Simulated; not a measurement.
# Ni_Si in SiO2 (P3_121), charge +1

How does the lattice of SiO2 (P3_121) respond to Ni_Si at charge +1, and which states lie at the filling edge? The model is a cell of 72 host atoms with 1 Si taken out and 1 Ni put in.

Main program and level: unnamed code; plane-wave PAW DFT, r2SCAN; relaxation and single points of a defect supercell at fixed charge in a uniform background.

## (1) The starting structure

The cell holds 72 atoms: 23 Si, 48 O and 1 Ni. Its edges and angles: a = 9.842 Å, b = 9.842 Å, c = 10.833 Å, α = 90.0°, β = 90.0°, γ = 120.0°. It derives from SiO2 (space group P3_121). Nearest the centre at fractional (0.266, 0.266, 0.500): Ni10 at 0.00 Å, O9 at 1.61 Å, O14 at 1.61 Å, O16 at 1.62 Å, O4 at 1.62 Å, Si30 at 3.06 Å, Si38 at 3.06 Å, Si12 at 3.06 Å. The cell carries charge +1.

Screening for the image-charge correction: ε∞ = (2.49, 2.49, 2.52), ε0 = (4.64, 4.64, 4.86), computed on the host (DFPT, PBEsol, on the r2SCAN cell), and a cell off the functional's own equilibrium shifts the ionic part.

The cell's shortest repeat is 9.8 Å.

Spin is on, and the cell's moment is fixed at 5 μB.

## (2) Relaxing the atoms, r2SCAN

Random displacements of about 0.05 Å break the site symmetry at the start, so that the relaxation can reach a distorted minimum if there is one. Forces are taken at one point at (¼, ¼, ¼). The cell holds 1 electron fewer than the neutral one, with a uniform background that keeps it neutral on the whole. The moment is locked at 5 μB to get this spin state; other moments, where tried, are runs of their own.

qp1_M5.relax/input.yaml reads:

```yaml
crystal:
  lattice:
    - [9.84220413, 0.0, 0.0]
    - [-4.92110207, 8.52359881, 0.0]
    - [0.0, 0.0, 10.83306953]
  atoms:
    - { symbol: Si, position: [0.26551436, 0.26551436, 0.0] }
    - { symbol: Si, position: [0.0, 0.23448564, 0.33333333] }
    - { symbol: Si, position: [0.23448564, 0.0, 0.16666667] }
    - { symbol: O, position: [0.13451903, 0.2066065, 0.39229212] }
    - { symbol: O, position: [0.2933935, 0.42791253, 0.05895878] }
    - { symbol: O, position: [0.07208747, 0.36548097, 0.22562545] }
    - { symbol: O, position: [0.2066065, 0.13451903, 0.10770788] }
    - { symbol: O, position: [0.36548097, 0.07208747, 0.27437455] }
    - { symbol: O, position: [0.42791253, 0.2933935, 0.44104122] }
    - { symbol: Ni, position: [0.26551436, 0.26551436, 0.5], spin: 5.0 }
    - { symbol: Si, position: [0.0, 0.23448564, 0.83333333] }
    - { symbol: Si, position: [0.23448564, 0.0, 0.66666667] }
    - { symbol: O, position: [0.13451903, 0.2066065, 0.89229212] }
    - { symbol: O, position: [0.2933935, 0.42791253, 0.55895878] }
    - { symbol: O, position: [0.07208747, 0.36548097, 0.72562545] }
    - { symbol: O, position: [0.2066065, 0.13451903, 0.60770788] }
    - { symbol: O, position: [0.36548097, 0.07208747, 0.77437455] }
    - { symbol: O, position: [0.42791253, 0.2933935, 0.94104122] }
    - { symbol: Si, position: [0.26551436, 0.76551436, 0.0] }
    - { symbol: Si, position: [0.0, 0.73448564, 0.33333333] }
    - { symbol: Si, position: [0.23448564, 0.5, 0.16666667] }
    - { symbol: O, position: [0.13451903, 0.7066065, 0.39229212] }
    - { symbol: O, position: [0.2933935, 0.92791253, 0.05895878] }
    - { symbol: O, position: [0.07208747, 0.86548097, 0.22562545] }
    - { symbol: O, position: [0.2066065, 0.63451903, 0.10770788] }
    - { symbol: O, position: [0.36548097, 0.57208747, 0.27437455] }
    - { symbol: O, position: [0.42791253, 0.7933935, 0.44104122] }
    - { symbol: Si, position: [0.26551436, 0.76551436, 0.5] }
    - { symbol: Si, position: [0.0, 0.73448564, 0.83333333] }
    - { symbol: Si, position: [0.23448564, 0.5, 0.66666667] }
    - { symbol: O, position: [0.13451903, 0.7066065, 0.89229212] }
    - { symbol: O, position: [0.2933935, 0.92791253, 0.55895878] }
    - { symbol: O, position: [0.07208747, 0.86548097, 0.72562545] }
    - { symbol: O, position: [0.2066065, 0.63451903, 0.60770788] }
    - { symbol: O, position: [0.36548097, 0.57208747, 0.77437455] }
    - { symbol: O, position: [0.42791253, 0.7933935, 0.94104122] }
    - { symbol: Si, position: [0.76551436, 0.26551436, 0.0] }
    - { symbol: Si, position: [0.5, 0.23448564, 0.33333333] }
    - { symbol: Si, position: [0.73448564, 0.0, 0.16666667] }
    - { symbol: O, position: [0.63451903, 0.2066065, 0.39229212] }
    - { symbol: O, position: [0.7933935, 0.42791253, 0.05895878] }
    - { symbol: O, position: [0.57208747, 0.36548097, 0.22562545] }
    - { symbol: O, position: [0.7066065, 0.13451903, 0.10770788] }
    - { symbol: O, position: [0.86548097, 0.07208747, 0.27437455] }
    - { symbol: O, position: [0.92791253, 0.2933935, 0.44104122] }
    - { symbol: Si, position: [0.76551436, 0.26551436, 0.5] }
    - { symbol: Si, position: [0.5, 0.23448564, 0.83333333] }
    - { symbol: Si, position: [0.73448564, 0.0, 0.66666667] }
    - { symbol: O, position: [0.63451903, 0.2066065, 0.89229212] }
    - { symbol: O, position: [0.7933935, 0.42791253, 0.55895878] }
    - { symbol: O, position: [0.57208747, 0.36548097, 0.72562545] }
    - { symbol: O, position: [0.7066065, 0.13451903, 0.60770788] }
    - { symbol: O, position: [0.86548097, 0.07208747, 0.77437455] }
    - { symbol: O, position: [0.92791253, 0.2933935, 0.94104122] }
    - { symbol: Si, position: [0.76551436, 0.76551436, 0.0] }
    - { symbol: Si, position: [0.5, 0.73448564, 0.33333333] }
    - { symbol: Si, position: [0.73448564, 0.5, 0.16666667] }
    - { symbol: O, position: [0.63451903, 0.7066065, 0.39229212] }
    - { symbol: O, position: [0.7933935, 0.92791253, 0.05895878] }
    - { symbol: O, position: [0.57208747, 0.86548097, 0.22562545] }
    - { symbol: O, position: [0.7066065, 0.63451903, 0.10770788] }
    - { symbol: O, position: [0.86548097, 0.57208747, 0.27437455] }
    - { symbol: O, position: [0.92791253, 0.7933935, 0.44104122] }
    - { symbol: Si, position: [0.76551436, 0.76551436, 0.5] }
    - { symbol: Si, position: [0.5, 0.73448564, 0.83333333] }
    - { symbol: Si, position: [0.73448564, 0.5, 0.66666667] }
    - { symbol: O, position: [0.63451903, 0.7066065, 0.89229212] }
    - { symbol: O, position: [0.7933935, 0.92791253, 0.55895878] }
    - { symbol: O, position: [0.57208747, 0.86548097, 0.72562545] }
    - { symbol: O, position: [0.7066065, 0.63451903, 0.60770788] }
    - { symbol: O, position: [0.86548097, 0.57208747, 0.77437455] }
    - { symbol: O, position: [0.92791253, 0.7933935, 0.94104122] }
  host:
    repeats: [2, 2, 2]
    atoms:
      - { symbol: Si, position: [0.53102872, 0.53102872, 0.0] }
      - { symbol: Si, position: [0.0, 0.46897128, 0.66666667] }
      # ... 7 more atoms of the perfect host
total_charge: 1
basis:
  ecutwfc: 500
  xc_grid: 2
hamiltonian:
  xc: r2scan
  pseudopotentials: { kind: paw, paw: { folder: soft_1 } }
kpoints:
  mp_grid: { grid: [1, 1, 1], shift: [0.25, 0.25, 0.25] }
magnetization:
  spin_polarized: true
  initial_magnetization: 5
  spin_locking: { lock_magnetization: hard }
scf:
  occupations: { method: fixed }
  max_iter: 80
output:
  forces: true
  charged_corrections:
    epsilon: [2.49, 2.49, 2.52]
    static_epsilon: [4.64, 4.64, 4.86]
    defect_position: [0.265514, 0.265514, 0.5]
relax:
  f_tol: 0.02
  max_steps: 80
  random_displacement: { amplitude: 0.05, seed: 3711 }
checkpoint:
  write: "../qp1_M5.relax.run"
  compress: false
  write_wavefunctions: true
  write_every: 100000
```

The run is started by

```sh
> dft run input.yaml --threads 4 --pin off --max-ram 15073MiB --backend cpu --events-out ev --progress --plain --runs-dir out
```

Numbers of over 12 decimals in the logs are rounded to 6 here.

The program printed:

```text
[... repeated set-up lines and file paths are left out, and long positions are rounded to six places ...]
Warning: This run holds its total moment fixed (magnetization.spin_locking.lock_magnetization: hard) and mixes its density by anderson or broyden (scf.mixing.algorithm, typed or taken by auto). [...]
Engine: dft, aarch64-unknown-linux-gnu
Pseudopotentials: kind: paw
Pseudopotential: Si, paw, valence charge 4, recommended cutoff 500 eV (meta_gga), soft_1/Si.paw
Pseudopotential: O, paw, valence charge 6, recommended cutoff 500 eV (meta_gga), soft_1/O.paw
Pseudopotential: Ni, paw, valence charge 18, recommended cutoff 500 eV (meta_gga), soft_1/Ni.paw
Functional definition: r2SCAN
  parameter k0 = 0.174
  parameter k1 = 0.065
  parameter a1 = 4.9479
  exchange = r2scan_x(k0 = k0, k1 = k1, a1 = a1)
  correlation = r2scan_c
Crystal: 72 atoms, lattice volume = 908.797 Å³
Basis set: ecut = 500 eV, 23025 PW (Γ), exchange–correlation on 144×144×160 points (8 copies of the dense FFT grid, shifted against one another)
Bands: 273, of which v1, the nominal top of the filled ones, is band 199 counted from 1 (198 counted from 0)
Symmetry: 1 space group operations
k-points: 1
Non-local potential: Si, projectors of the file, l = 0: 2, l = 1: 2, l = 2: 1
Non-local potential: O, projectors of the file, l = 0: 2, l = 1: 2, l = 2: 1
Non-local potential: Ni, projectors of the file, l = 0: 3, l = 1: 2, l = 2: 3, l = 3: 1
PAW form: soft (Blöchl's): semilocal exchange-correlation on the pseudo side does not see the compensation charge
PAW frozen core: Si, regenerated for the run's functional (the file was generated under x = pbe(κ = 0.804, μ = 0.219515), c = pbe(β = 0.066725))
PAW frozen core: O, regenerated for the run's functional (the file was generated under x = pbe(κ = 0.804, μ = 0.219515), c = pbe(β = 0.066725))
PAW frozen core: Ni, regenerated for the run's functional (the file was generated under x = pbe(κ = 0.804, μ = 0.219515), c = pbe(β = 0.066725))
PAW one-centre angular grid: Si, 302 points (default); XC on 160 Gauss nodes
PAW one-centre angular grid: O, 302 points (default); XC on 160 Gauss nodes
PAW one-centre angular grid: Ni, 590 points (default); XC on 160 Gauss nodes
Initial density: superposition of atomic densities (chi_scale 0.1, normalization cell, long waves kept (reshape's long-wave potential 0.52 eV rms))
Starting moments: Σ|m| = 5 μB on 1 of 72 sites
Initial wavefunctions: pseudopotential atomic-orbital guess
Functional: x = r2scan, c = r2scan; τ floored in thin density (d = 2e-4 eV/Å³)
SCF iter   1: F=—  HF=-47960.825687 eV  |F-HF|=—  |Δ(HF+E_count)|=         —  Δρ=1.50e-1 (↑7.06e-2 ↓1.50e-1)  dr2=3.16e2  dr2_τ=4.52e0  dr2_m=5.11e1  M=5.000 μB ∫|m|=5.320 μB  β_m=1.20  ethr=3.10e-3  ⟨swp⟩=5.0  Hψ=2002  notcnv=0  defer=140
preconditioner: auto → Resta (q_TF=auto, 2.377 Å⁻¹)  ε∞=2.7  [insulator: Δε(μ)=0.093 eV  Ē_g=18.838 eV  n_scr=212 (ndim 8)  ℏωp=24.3 eV  f_vac=0.006  ε∞_Penn≈2.7]
spin=Collinear: Resta preconditioning applied to the charge; magnetization (m = ρ↑ − ρ↓) channel mixes plain (no charge-response kernel on spin).
SCF iter   2: F=—  HF=-47909.122242 eV  |F-HF|=—  |Δ(HF+E_count)|=    5.17e1  Δρ=1.35e-1 (↑4.76e-2 ↓1.35e-1)  dr2=1.06e2  dr2_τ=9.72e-1  dr2_m=5.63e1  M=5.000 μB ∫|m|=6.061 μB  β_m=1.20  ethr=3.10e-3  ⟨swp⟩=4.0  Hψ=1383  notcnv=0  defer=144  κ⁻¹=1.0e0(r=1)
SCF iter   3: F=—  HF=-47918.266756 eV  |F-HF|=—  |Δ(HF+E_count)|=    9.14e0  Δρ=3.22e-2 (↑2.53e-2 ↓3.22e-2)  dr2=2.56e1  dr2_τ=3.80e-1  dr2_m=1.04e0  M=5.000 μB ∫|m|=5.481 μB  β_m=1.20  ethr=3.10e-3  ⟨swp⟩=3.5  Hψ=1182  notcnv=0  defer=141  κ⁻¹=4.2e-2(r=2)
SCF iter   4: F=—  HF=-47916.529932 eV  |F-HF|=—  |Δ(HF+E_count)|=    1.74e0  Δρ=1.79e-2 (↑1.68e-2 ↓1.79e-2)  dr2=8.23e0  dr2_τ=1.08e-1  dr2_m=1.32e-1  M=5.000 μB ∫|m|=5.246 μB  β_m=1.20  ethr=3.10e-3  ⟨swp⟩=2.5  Hψ=916  notcnv=0  defer=140  κ⁻¹=1.1e-2(r=3)
SCF iter   5: F=—  HF=-47917.366758 eV  |F-HF|=—  |Δ(HF+E_count)|=   8.37e-1  Δρ=2.13e-2 (↑1.04e-2 ↓2.13e-2)  dr2=4.51e0  dr2_τ=5.51e-2  dr2_m=6.58e-1  M=5.000 μB ∫|m|=5.244 μB  β_m=1.20  ethr=2.07e-3  ⟨swp⟩=3.0  Hψ=970  notcnv=0  defer=144  κ⁻¹=3.0e-3(r=4)
SCF iter   6: F=—  HF=-47917.899096 eV  |F-HF|=—  |Δ(HF+E_count)|=   5.32e-1  Δρ=3.17e-2 (↑7.25e-3 ↓3.17e-2)  dr2=1.22e1  dr2_τ=5.92e-2  dr2_m=2.03e0  M=5.000 μB ∫|m|=5.245 μB  β_m=1.20  ethr=1.14e-3  ⟨swp⟩=2.0  Hψ=809  notcnv=0  defer=145  κ⁻¹=1.6e-3(r=5)
SCF iter   7: F=—  HF=-47917.683506 eV  |F-HF|=—  |Δ(HF+E_count)|=   2.16e-1  Δρ=1.03e-2 (↑6.17e-3 ↓1.03e-2)  dr2=1.45e0  dr2_τ=1.92e-2  dr2_m=1.53e-1  M=5.000 μB ∫|m|=5.264 μB  β_m=1.20  ethr=1.14e-3  ⟨swp⟩=2.0  Hψ=570  notcnv=0  defer=144  κ⁻¹=4.3e-4(r=6)
SCF iter   8: F=—  HF=-47917.886069 eV  |F-HF|=—  |Δ(HF+E_count)|=   2.03e-1  Δρ=8.39e-3 (↑1.97e-3 ↓8.39e-3)  dr2=9.55e-1  dr2_τ=5.27e-3  dr2_m=1.25e-1  M=5.000 μB ∫|m|=5.279 μB  β_m=1.20  ethr=3.64e-4  ⟨swp⟩=2.0  Hψ=611  notcnv=0  defer=145  κ⁻¹=1.1e-4(r=7)
SCF iter   9: F=—  HF=-47917.848810 eV  |F-HF|=—  |Δ(HF+E_count)|=   3.73e-2  Δρ=4.87e-3 (↑6.42e-4 ↓4.87e-3)  dr2=3.22e-1  dr2_τ=1.67e-3  dr2_m=4.76e-2  M=5.000 μB ∫|m|=5.248 μB  β_m=1.20  ethr=2.40e-4  ⟨swp⟩=2.5  Hψ=411  notcnv=0  defer=145  κ⁻¹=2.3e-5(r=8)
[...]
relax step   7: F+E_penalty+E_count = -47922.08184443 eV  Δ(F+E_penalty+E_count) = -2.262e-4 eV  max|allowed force component| = 1.849e-2 eV/Å  Δτ_max = 0.0180 Å  (13 SCF iters, accepted)
NSCF: frozen V_eff on 1 k-points
the band table was solved once a step of the walk had ended and its energy, with any forces and stress, was formed, with the checks that follow a solve (2980 applications of the Hamiltonian). They found nothing against the state; [...]
iter 1 solved again at ethr=5.27e-12 eV; its pass at ethr=3.10e-3 eV (dr2=2.09e-8 eV) is discarded
SCF iter   1: F=—  HF=-47922.081844 eV  |F-HF|=—  |Δ(HF+E_count)|=         —  Δρ=1.28e-6 (↑6.10e-7 ↓1.28e-6)  dr2=2.14e-8  dr2_τ=2.90e-10  dr2_m=3.08e-9  M=5.000 μB ∫|m|=5.238 μB  β_m=1.20  ethr=5.27e-12  ⟨swp⟩=1.5  Hψ=1517  notcnv=0
SCF iter   2: F=-47922.081844 eV  HF=-47922.081844 eV  |F-HF|=1.34e-8  |Δ(HF+E_count)|=   2.22e-9  Δρ=1.94e-6 (↑4.78e-7 ↓1.94e-6)  dr2=2.51e-8  dr2_τ=1.74e-10  dr2_m=9.85e-9  M=5.000 μB ∫|m|=5.238 μB  ethr=5.27e-12  ⟨swp⟩=3.0  Hψ=1241  notcnv=0
SCF 8 converged in 2 iterations: F = -47922.081844 eV  dr2 = 2.51e-8
NSCF: frozen V_eff on 1 k-points
the band table was solved once a step of the walk had ended and its energy, with any forces and stress, was formed, with the checks that follow a solve (1888 applications of the Hamiltonian). They found nothing against the state; [...]
SCF converged after 2 iterations
Stability not checked: this state was not tested for a lower state beside it, because the mixer in use, unlike msr1, does not test its closes by its own steps (another_mixer; see scf.mixing.algorithm and scf.lower_state_search)
Magnetization: 5.0000 μB (201.0000 up, 196.0000 down)
Absolute magnetization: 5.2408 μB (∫|ρ↑−ρ↓|, with the PAW one-centre terms)
Spin contamination: 0.0197 ħ² per cell (⟨S²⟩ above its minimum at these occupations)
Per-site moments (μB) at R_I (Å): [(-7.292442617181876e-5, 0.665597), (0.00142099, 0.659688), (-6.341755734696198e-5, 0.663903), [... 69 left out ...]
Free energy (F): -47922.081844 eV
Harris-Foulkes:  -47922.081844 eV  (|F-HF|=1.34e-8)
Internal energy: -47922.081844 eV  (E = F + TS)
E sigma→0 (E₀):  -47922.081844 eV
Fermi energy:    2.071523 (↑ 2.061743, ↓ 2.071523) eV
--- Per-component energies (eV) ---
  E_band       = -2535.669975
  E_kinetic    = 9652.292323
  E_local      = -28892.922074  (includes V_loc(G=0)·N_el)
  E_nonlocal   = 2849.614164
  E_hartree    = 11313.612004
  E_xc         = -4761.851136
  E_vxc        = -6309.749287  (∫ρ·V_xc dr)
  E_paw        = -21533.088695  (= ΣΔE_a)
  E_vpaw       = -2858.730520  (= ΣTr[D̂ρ^β])
  E_aug_tail   = 0.014073  (compensation charges beyond the density's cutoff)
  E_vtau       = 396.600088  (kinetic-family band-sum trace: ∫τ·v_τ [+ j·A + Jᵃ·Aᵃ] dr)
  E_ewald      = -16546.161301
  E_core_change = -3.591203  (= ΣΔE_core)
  E_smearing   = -0.000000  (= −TS)
  E_closure    = 0.000000  (closes the sum)
  E_deformation_potential = 11.900458  (in the stress; not in F)
  Σ components = -47922.081844   (vs F -47922.081844, Δ=0.00e0)
--- Forces (eV/Å), atoms counted from 1 ---
  atom   1  Si     0.00072548     0.00355681     0.00014536
  atom   2  Si    -0.01619712     0.01189334    -0.01087704
  [... 1 atom left out ...]
  atom   4  O      0.00319293     0.01582841     0.01057003
  [... 4 atoms left out ...]
  atom   9  O      0.01809436    -0.00132439    -0.00756764
  atom  10  Ni    -0.00021246    -0.00030923    -0.00079434
  [... 1 atom left out ...]
  atom  12  Si     0.01830749    -0.01058944     0.00921349
  [... 1 atom left out ...]
  atom  14  O     -0.00892143     0.01853861     0.00650538
  [... 1 atom left out ...]
  atom  16  O      0.01227155     0.00839707    -0.00962288
  [... 13 atoms left out ...]
  atom  30  Si    -0.00827652    -0.00050834    -0.00494527
  [... 1 atom left out ...]
  atom  32  O     -0.00516640    -0.00183107     0.00131164
  [... 5 atoms left out ...]
  atom  38  Si     0.00082608    -0.00832887     0.00577336
  [... 34 atoms left out ...]
  max |Σ_I F_I| component: 1.88e-3 eV/Å
--- Charged-cell corrections in eV (Makov–Payne, q = +1.000 e, ε = [4.640, 4.640, 4.860]) ---
  F (periodic)     = -47922.081844  (uncorrected; the corrections below are reported, never added to it)
  E_corr1          = +0.447975  (monopole, q²α_M/2ε̄L, of the cell on which ε is isotropic)
  F Makov-Payne    = -47921.633870  (F + E_corr1; no measured alignment; for a localised charge, not one spread in a band: unchecked)
  no potential alignment in this run, which stands beside a crystal: run the host's input off dft write-host-input, and read the two finished runs by dft place-levels (neither reads a slab, a wire or a sheet, whose cell leaves a vacuum)
--- Band table (eV) ---
  k-point 0 ↑: bands = ["-108.8992", "-67.7358", "-67.6976", "-67.5562", [... 265 left out ...] "15.0406", "15.0715", "15.1297", "15.1582"]
  k-point 0 ↓: bands = ["-105.1511", "-64.0108", "-63.9919", "-63.9715", [... 265 left out ...] "15.0981", "15.1164", "15.1606", "15.2005"]
--- Relaxed structure (7 steps of the walk, 7 accepted, 0 SCFs on fresh bases) ---
  F+E_penalty+E_count = -47922.08184443 eV   max|allowed force component| = 1.849e-2 eV/Å
  atoms:
    - { symbol: Si, position: [0.269675, 0.269754, -0.000141] }
    - { symbol: Si, position: [-0.006501, 0.233197, 0.327103] }
    [... 1 atom left out ...]
    - { symbol: O, position: [0.128293, 0.195941, 0.380916] }
    [... 4 atoms left out ...]
    - { symbol: O, position: [0.448001, 0.299699, 0.440920] }
    - { symbol: Ni, position: [0.269279, 0.269273, 0.499812] }
    [... 1 atom left out ...]
    - { symbol: Si, position: [0.232924, -0.006597, 0.672501] }
    [... 1 atom left out ...]
    - { symbol: O, position: [0.299565, 0.447830, 0.558895] }
    [... 1 atom left out ...]
    - { symbol: O, position: [0.195679, 0.128111, 0.618530] }
    [... 13 atoms left out ...]
    - { symbol: Si, position: [0.229190, 0.508443, 0.672505] }
    [... 1 atom left out ...]
    - { symbol: O, position: [0.294803, 0.933244, 0.558622] }
    [... 5 atoms left out ...]
    - { symbol: Si, position: [0.508571, 0.229371, 0.327245] }
    [... 34 atoms left out ...]
```

Elapsed: 6 min, on 4 threads of Arm Neoverse V1, shared host; peak memory 3.7 GiB; 24 min of CPU time.

Relaxation path:

| step | energy less that of the first step (eV) | largest force component (eV/Å) |
| --- | --- | --- |
| 1 | 0.0000 | 4.2702 |
| 2 | -2.4759 | 2.9546 |
| 3 | -4.1068 | 0.3855 |
| 4 | -4.2413 | 0.1539 |
| 5 | -4.2489 | 0.1068 |
| 6 | -4.2509 | 0.0241 |
| 7 | -4.2511 | 0.0185 |

The atoms that moved most (Å, from the sites as typed, ahead of the random displacement):

| atom | dx | dy | dz | length |
| --- | --- | --- | --- | --- |
| O9 | 0.167 | 0.054 | 0.000 | 0.175 |
| O14 | -0.037 | 0.170 | 0.001 | 0.174 |
| O4 | -0.008 | -0.091 | -0.122 | 0.152 |
| O16 | -0.076 | -0.055 | 0.119 | 0.151 |
| Si30 | -0.093 | 0.072 | 0.065 | 0.135 |
| Si38 | 0.110 | -0.044 | -0.064 | 0.135 |
| O40 | 0.080 | -0.046 | -0.016 | 0.093 |
| O34 | -0.080 | 0.044 | 0.016 | 0.093 |

The largest force component ends at 0.0185 eV/Å, within the tolerance of 0.02 eV/Å. The energy fell by 4.25 eV, counted from the randomly displaced start.

Neighbours of Ni10 at the end:

| atom | distance (Å) |
| --- | --- |
| O14 | 1.750 |
| O9 | 1.750 |
| O16 | 1.761 |
| O4 | 1.762 |
| Si12 | 3.167 |
| Si2 | 3.167 |
| Si38 | 3.181 |
| Si30 | 3.182 |

(Continued in part 2 of 2.)

[Logs are printed without paths, hosts, clocks, repeated set-up lines and the standing remarks that a program may print on its own settings, such as how far it seeks lower states.]

[Hosts, paths, dates, database ids (printed as entryN), source tags and the programs' standing remarks are cut or masked in the printed files.]

[A defect's name tells the site on which it was built; relaxed atoms can leave that site.]

[For some hosts the program warned that the k-mesh of the response run may be too coarse for force constants and the static dielectric constant; such warnings are not shown here.]
